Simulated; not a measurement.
# Charge state +1 of Sn_Si in SiO2 (P3_121), part 2 of 2

How does the lattice of SiO2 (P3_121) respond to Sn_Si at charge +1, and which states lie at the filling edge? The model is a cell of 72 host atoms with 1 Si taken out and 1 Sn put in.

Plane-wave PAW DFT, r2SCAN; relaxation and single points of a defect supercell at fixed charge in a uniform background.

So far: Set-up; Relaxing the atoms, r2SCAN.

**2. Relaxing the atoms, r2SCAN (continued)**

Level of this step: plane-wave PAW DFT, r2SCAN; relaxation of all atoms of a defect supercell at fixed charge in a uniform background; PAW set soft_1.

The steps of the relaxation:

| step | energy less that of the first step (eV) | largest force component (eV/Å) |
| --- | --- | --- |
| 1 | 0.0000 | 22.6119 |
| 2 | -10.4622 | 6.1826 |
| 3 | -13.3880 | 2.1551 |
| 4 | -13.8892 | 0.2692 |
| 5 | -13.9127 | 0.1069 |
| 6 | -13.9150 | 0.0499 |
| 7 | -13.9152 | 0.0338 |
| 8 | -13.9152 | 0.0358 |
| 9 | -13.9154 | 0.0020 |
| 10 | -13.9154 | 0.0020 |

The atoms that moved most (Å, from the sites as typed, ahead of the random displacement, the mean shift of all atoms taken out):

| atom | dx | dy | dz | length |
| --- | --- | --- | --- | --- |
| O14 | -0.095 | 0.406 | -0.028 | 0.418 |
| O9 | 0.391 | 0.131 | 0.023 | 0.413 |
| O4 | 0.062 | -0.119 | -0.307 | 0.335 |
| O16 | -0.131 | 0.000 | 0.307 | 0.334 |
| O34 | -0.156 | 0.177 | 0.134 | 0.271 |
| O40 | 0.223 | -0.055 | -0.121 | 0.260 |
| Si30 | -0.120 | 0.156 | 0.049 | 0.203 |
| Si38 | 0.192 | -0.026 | -0.047 | 0.199 |

The largest force component ends at 0.0020 eV/Å, within the tolerance of 0.02 eV/Å. The energy fell by 13.92 eV, counted from the randomly displaced start.

Neighbours of Sn10 at the end:

| atom | distance (Å) |
| --- | --- |
| O14 | 1.913 |
| O9 | 1.915 |
| O4 | 1.922 |
| O16 | 1.922 |
| Si2 | 3.188 |
| Si12 | 3.191 |
| Si30 | 3.210 |
| Si38 | 3.212 |

**3. Single point**

The relaxed structure is kept and the sampling changed to a 2×2×2 shifted mesh. This run also reports how far each state near the gap is spread, and the spin density at the nuclei.

The sampling is now a 2×2×2 shifted mesh.

File qp1_M1.point/input.yaml:

```yaml
crystal:
  checkpoint: "../qp1_M1.relax_smeared.run"
  host: checkpoint
total_charge: 1
basis:
  ecutwfc: 500
  xc_grid: 2
hamiltonian:
  xc: r2scan
  pseudopotentials: { kind: paw, paw: { folder: soft_1 } }
kpoints:
  mp_grid: { grid: [2, 2, 2], shift: [0.5, 0.5, 0.5] }
magnetization:
  spin_polarized: true
  initial_magnetization: 1
  spin_locking: { lock_magnetization: hard }
scf:
  occupations: { method: fermi_dirac, width: 0.01 }
  max_iter: 80
output:
  forces: true
  eigenvalues: true
  charged_corrections:
    epsilon: [2.49, 2.49, 2.52]
    static_epsilon: [4.64, 4.64, 4.86]
    defect_position: [0.265514, 0.265514, 0.5]
  eigenstates: { localisation: true }
  populations: true
  efg: {}
checkpoint:
  read: "../qp1_M1.relax_smeared.run"
  write: "../qp1_M1.point.run"
  compress: false
  write_wavefunctions: false
  write_every: 100000
```

Started as:

```sh
$ dft run input.yaml --threads 4 --pin off --max-ram 15073MiB --backend cpu --events-out ev --progress --plain --runs-dir out
```

Numbers of over 12 decimals in the logs are rounded to 6 here.

Output:

```text
[...]
crystal.checkpoint: the structure is that of <dir>, a `relax` run, at its step 10: its result, under r2scan at a charge of 1 e; 72 atoms read, 0 with a starting moment; crystal.structure_sha256 for this input is
Sn: output.efg is read without spin–orbit coupling, which moves field gradients at and beside such atoms by some per cent and up to a factor of two; PAW files take it under magnetization.noncollinear and magnetization.spin_orbit
[...]
Crystal: 72 atoms, lattice volume = 908.797 Å³
Basis set: ecut = 500 eV, 23025 PW (Γ), exchange–correlation on 144×144×160 points (8 copies of the dense FFT grid, shifted against one another)
Bands: 269, of which v1, the nominal top of the filled ones, is band 197 counted from 1 (196 counted from 0)
Symmetry: 1 space group operations
[...]
k-points: 4 of 8 (time reversal used)
[...]
Stability of the state it starts from, as read at its close in the collinear treatment: not read, because the mixer in use, unlike msr1, does not test its closes by its own steps (another_mixer); its run was given moments
Starting moments: Σ|m| = 1 μB on 72 of 72 sites; this step starts from the density that it was given
[...]
SCF iter   1: F=—  HF=-48119.146203 eV  |F-HF|=—  |Δ(HF+E_count)|=         —  Δρ=1.14e-3 (↑4.11e-5 ↓1.14e-3)  dr2=1.58e-2  dr2_τ=2.27e-4  dr2_m=2.70e-3  M=1.000 μB ∫|m|=1.160 μB  β_m=1.20  ethr=4.48e-6  ⟨swp⟩=7.0  Hψ=16559  notcnv=0
[...]
spin=Collinear: Kerker preconditioning applied to the charge; magnetization (m = ρ↑ − ρ↓) channel mixes plain (no charge-response kernel on spin).
SCF iter   2: F=—  HF=-48119.145449 eV  |F-HF|=—  |Δ(HF+E_count)|=   7.54e-4  Δρ=4.40e-4 (↑3.87e-4 ↓4.40e-4)  dr2=1.06e-2  dr2_τ=2.10e-5  dr2_m=3.18e-5  M=1.000 μB ∫|m|=1.156 μB  β_m=1.20  ethr=4.03e-6  ⟨swp⟩=2.4  Hψ=3440  notcnv=0  κ⁻¹=1.0e0(r=1)
[...]
SCF iter  19: F=-48119.145710 eV  HF=-48119.145710 eV  |F-HF|=8.85e-9  |Δ(HF+E_count)|=   9.90e-9  Δρ=7.99e-7 (↑6.68e-7 ↓7.99e-7)  dr2=2.28e-8  dr2_τ=1.94e-10  dr2_m=2.28e-10  M=1.000 μB ∫|m|=1.156 μB  ethr=1.01e-11  ⟨swp⟩=2.4  Hψ=3762  notcnv=0
SCF 1 converged in 19 iterations: F = -48119.145710 eV  dr2 = 2.28e-8
[...]
this state was not tested for a lower state beside it, because the mixer in use, unlike msr1, does not test its closes by its own steps (another_mixer; see scf.mixing.algorithm and scf.lower_state_search)
SCF converged after 19 iterations
Magnetization: 1.0000 μB (197.0000 up, 196.0000 down)
Absolute magnetization: 1.1562 μB (∫|ρ↑−ρ↓|, with the PAW one-centre terms)
[...]
Per-site moments (μB) at R_I (Å): [(-0.000522836, 0.666124), (-0.00047642, 0.662678), (-0.000542411, 0.663680), [... 69 left out ...]
Free energy (F): -48119.145710 eV
[...]
Internal energy: -48119.133301 eV  (E = F + TS)
E sigma→0 (E₀):  -48119.139505 eV
Entropy (-TS):   -0.012409 eV (-0.172 meV/atom)
Fermi energy:    2.193749 (↑ 4.907255, ↓ 2.193703) eV
[...]
--- Forces (eV/Å), atoms counted from 1 ---
  atom   1  Si     0.02470924    -0.01119102    -0.03487977
  atom   2  Si    -0.01719261     0.00034665    -0.00011519
  [... 1 atom left out ...]
  atom   4  O      0.00094960    -0.00050658     0.00281039
  [... 4 atoms left out ...]
  atom   9  O     -0.01305149    -0.01018516    -0.00030393
  atom  10  Sn     0.03415373     0.00187040    -0.01777494
  [... 1 atom left out ...]
  atom  12  Si     0.00229839    -0.03774142     0.02950869
  [... 1 atom left out ...]
  atom  14  O     -0.00084094     0.00643990     0.00146541
  [... 1 atom left out ...]
  atom  16  O     -0.01645602     0.01077074    -0.00131918
  [... 13 atoms left out ...]
  atom  30  Si    -0.01363871    -0.03496134     0.01366404
  [... 1 atom left out ...]
  atom  32  O      0.00927491     0.00101524    -0.00072946
  [... 5 atoms left out ...]
  atom  38  Si     0.00255588     0.01370138     0.00791679
  [... 34 atoms left out ...]
  max |Σ_I F_I| component: 2.63e-4 eV/Å
--- PAW observables at the nuclei: V_zz in 10²¹ V/m², potentials from the cell's mean, atoms counted from 1 ---
  [... 2 lines on atoms farther from the defect left out ...]
  atom   2  Si V_zz =    -0.868151   η = 0.3546   by run symmetry: allowed
            electrostatic potential = -1354.579516 V   contact ρ = 12845.560196 e/Å³   contact ρ_s (e/Å³): all electrons -0.026291, valence -0.025700
  [... 2 lines on atoms farther from the defect left out ...]
  atom   4  O  V_zz =    +9.248299   η = 0.5510   by run symmetry: allowed
[...]
atom   9  O  V_zz =    +9.246358   η = 0.3873   by run symmetry: allowed
[...]
atom  10  Sn V_zz =    -2.549343   η = 0.1542   by run symmetry: allowed
[...]
atom  12  Si V_zz =    -0.870027   η = 0.3366   by run symmetry: allowed
[...]
atom  14  O  V_zz =    +9.306304   η = 0.4030   by run symmetry: allowed
[...]
atom  16  O  V_zz =    +9.233207   η = 0.5328   by run symmetry: allowed
[...]
atom  30  Si V_zz =    -0.877879   η = 0.9535   by run symmetry: allowed
[...]
atom  32  O  V_zz =    +8.498943   η = 0.2453   by run symmetry: allowed
[...]
atom  38  Si V_zz =    -0.872059   η = 0.8967   by run symmetry: allowed
[...]
F Makov-Payne    = n/a  (the rows are of the electrons' constant alone; dft place-levels tells what screens the charge)
[...]
--- Band table (eV; the first three rows and the last of 8) ---
[...]
[... further k-points left out ...]
--- Löwdin populations: 72 sites ---
  site symbol       q [e]    m [muB]
     0     Si      2.1881    -0.0040
     1     Si      2.2151    -0.0034
  [... 1 atom left out ...]
     3      O      6.8139     0.0193
  [... 4 atoms left out ...]
     8      O      6.8112     0.0326
     9     Sn     11.9996    -0.0042
  [... 1 atom left out ...]
    11     Si      2.2151    -0.0035
  [... 1 atom left out ...]
    13      O      6.8129     0.0291
  [... 1 atom left out ...]
    15      O      6.8139     0.0202
  [... 13 atoms left out ...]
    29     Si      2.2140    -0.0043
  [... 1 atom left out ...]
    31      O      6.7809     0.0188
  [... 5 atoms left out ...]
    37     Si      2.2136    -0.0048
  [... 34 atoms left out ...]
  spilling = 0.013045 (of n_electrons = 393.000000)
```

Elapsed: 7.3 min, on 4 threads of Arm Neoverse V1, shared host; peak memory 6.4 GiB.

The column dr2 measures how far the density is from self-consistency, as an energy; F and HF (Harris–Foulkes) agree once it is small.

Under r2SCAN at a 2×2×2 shifted mesh the largest force component on this structure is 0.09 eV/Å.

States next to the filling edge at the first k-point, on the run's own zero (eigenstates.tsv). The participation number counts the atoms that a state is spread over, of 72; bands count from 0.

| spin | band | energy (eV) | occupation | participation | largest share on | share |
| --- | --- | --- | --- | --- | --- | --- |
| down | 190 | 2.030 | 1.00 | 30.8 | O9 | 0.09 |
| down | 191 | 2.084 | 1.00 | 34.6 | O25 | 0.06 |
| down | 192 | 2.103 | 1.00 | 36.9 | O70 | 0.06 |
| down | 193 | 2.143 | 0.99 | 42.5 | O41 | 0.04 |
| down | 194 | 2.154 | 0.98 | 37.5 | O36 | 0.06 |
| down | 195 | 2.177 | 0.85 | 38.7 | O14 | 0.05 |
| down | 196 | 2.208 | 0.19 | 40.0 | O63 | 0.04 |
| down | 197 | 7.739 | 0.00 | 5.7 | Sn10 | 0.34 |
| down | 198 | 9.830 | 0.00 | 64.0 | O67 | 0.02 |
| down | 199 | 10.335 | 0.00 | 54.1 | Sn10 | 0.04 |
| down | 200 | 10.457 | 0.00 | 49.7 | O5 | 0.04 |
| up | 191 | 2.018 | 1.00 | 36.5 | O31 | 0.05 |
| up | 192 | 2.033 | 1.00 | 34.8 | O70 | 0.06 |
| up | 193 | 2.083 | 1.00 | 40.4 | O14 | 0.06 |
| up | 194 | 2.099 | 1.00 | 40.6 | O45 | 0.04 |
| up | 195 | 2.108 | 1.00 | 43.8 | O16 | 0.04 |
| up | 196 | 2.128 | 1.00 | 42.0 | O72 | 0.04 |
| up | 197 | 7.722 | 0.00 | 5.7 | Sn10 | 0.34 |
| up | 198 | 9.818 | 0.00 | 64.0 | O67 | 0.02 |
| up | 199 | 10.320 | 0.00 | 54.2 | Sn10 | 0.04 |
| up | 200 | 10.443 | 0.00 | 49.7 | O5 | 0.04 |
| up | 201 | 10.777 | 0.00 | 51.9 | O67 | 0.04 |

Valence electrons by atom (Löwdin), nearest atoms first, with the excess over far atoms of the same element, which can also hold differences between inequivalent host sites (the log counts sites from 0):

| atom | distance from the centre (Å) | electrons | excess |
| --- | --- | --- | --- |
| Sn10 | 0.13 | 12.000 | - |
| O16 | 1.85 | 6.814 | 0.038 |
| O4 | 1.85 | 6.814 | 0.038 |
| O9 | 1.99 | 6.811 | 0.036 |
| O14 | 1.99 | 6.813 | 0.037 |
| Si12 | 3.12 | 2.215 | 0.025 |
| Si2 | 3.13 | 2.215 | 0.024 |
| Si38 | 3.25 | 2.214 | 0.023 |

The atoms' spheres hold 0.83 of the 1 μB, none over 0.03 μB.

Contact couplings A = (2/3) μ0 ge μB gN μN ρs / (2S h), for each element's most abundant magnetic isotope:

| atom | isotope | distance from the centre (Å) | contact spin density (e/Å³) | A (MHz) |
| --- | --- | --- | --- | --- |
| Sn10 | 119Sn | 0.13 | -0.295 | 73.2 |
| Si37 | 29Si | 7.28 | -0.0408 | 5.4 |
| Si38 | 29Si | 3.25 | -0.0368 | 4.8 |
| Si19 | 29Si | 7.27 | -0.0367 | 4.8 |
| Si47 | 29Si | 4.38 | -0.0352 | 4.6 |
| Si20 | 29Si | 4.86 | -0.0339 | 4.5 |
| Si30 | 29Si | 3.25 | -0.0336 | 4.4 |
| Si11 | 29Si | 4.33 | -0.0319 | 4.2 |
| Si3 | 29Si | 4.33 | -0.0319 | 4.2 |
| Si21 | 29Si | 4.38 | -0.0317 | 4.2 |

**4. Results**

```json
{
 "charge": "+1",
 "total moment": "1.00 μB, locked in the input",
 "energy gained in the first finished relaxation of this state as set up": "13.92 eV, from the randomly displaced start",
 "largest displacement from the ideal sites": "0.42 Å",
 "neighbours of Sn10": "O 1.91, O 1.91, O 1.92, O 1.92, Si 3.19, Si 3.19, Si 3.21, Si 3.21 Å",
 "move of Sn10 off its site": "0.12 Å",
 "states at the filling edge": "filled in part"
}
```

**Reading.** At charge +1 the cell relaxes by 13.92 eV from its start (a figure that depends in part on that start) in its first finished relaxation; after the last one (r2SCAN) atoms stand up to 0.42 Å from the ideal sites. The energy fell by 13.915 eV from the randomly displaced start; against the sites as typed, O14 ends farthest off, by 0.42 Å, once the mean shift is taken out. Under r2SCAN at a 2×2×2 shifted mesh, some levels at the filling edge are filled in part, under a smearing of 0.01 eV. Under r2SCAN the spin or a carrier reads as spread out; as far as it is, those hyperfine couplings shrink as the cell grows and aren't those of a centre alone. Fixed occupations did not converge here, and a width of 0.01 eV did. What this leaves open: r2SCAN makes the gap too small and tends to spread out bound carriers; spin–orbit coupling, which can matter with heavy atoms, is left out.

[Logs are printed without paths, hosts, clocks, repeated set-up lines and the standing remarks that a program may print on its own settings, such as how far it seeks lower states.]

[Hosts, paths, dates, database ids (printed as entryN), source tags and the programs' standing remarks are cut or masked in the printed files.]

[A defect's name tells the site on which it was built; relaxed atoms can leave that site.]

[For some hosts the program warned that the k-mesh of the response run may be too coarse for force constants and the static dielectric constant; such warnings are not shown here.]
